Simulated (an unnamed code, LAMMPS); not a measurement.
## Liquid acetonitrile at 298 K (114 atoms): a reference run and its variants

Density of this cell: 0.782 g/cm³. The cell holds 114 atoms: 38 C, 19 N and 57 H. Its edges and angles: a = 11.832 Å, b = 11.832 Å, c = 11.832 Å, α = 90.0°, β = 90.0°, γ = 90.0°. 19 acetonitrile placed at random, at 0.782 g/cm³; overlaps pushed apart, then 10 ps at 398 K with MMFF94 bonds, angles, torsions, charges and radii (Halgren, J. Comput. Chem. 17, 490 (1996)) in harmonic and 12-6 forms. Snapshot after 20 ps at 298 K and fixed volume.

Geometry: as built.

Reference run: Kohn-Sham DFT, PBE+D4, PAW (set soft_2), plane waves (unnamed code), cutoff 420 eV, Γ point, fixed occupations.

```
r.m.s. force component                           : 1.004 eV/Å
pressure                                         : -0.3481 GPa
gap (highest filled to lowest empty level) : 5.75 eV
SCF cycles                                       : 11
time                                             : 18 s on 4 threads of Arm Neoverse V2, shared host
```

Variants, in no order:
A. cutoff 600 eV
B. r2SCAN+rVV10 (500 eV)
C. k-mesh 2×2×2

Q: Order the variants from the smallest to the largest r.m.s. change of the forces.

C, A, B.

```csv
variant,"Δ force, r.m.s. (meV/Å)",share of r.m.s. force (%)
C. k-mesh 2×2×2,0.524,0.0521
A. cutoff 600 eV,5.45,0.542
B. r2SCAN+rVV10 (500 eV),290,28.8
```

[Logs are printed without paths, hosts, clocks, repeated set-up lines and the standing remarks that a program may print on its own settings, such as how far it seeks lower states.]

[Hosts, paths, dates, database ids (printed as entryN), source tags and the programs' standing remarks are cut or masked in the printed files.]

[The MMFF94 radii named for the starting cell were scaled by 0.96; in molecules described by MMFF94, hydrogen bound to N, O or S took a small fixed 12-6 site in their place.]
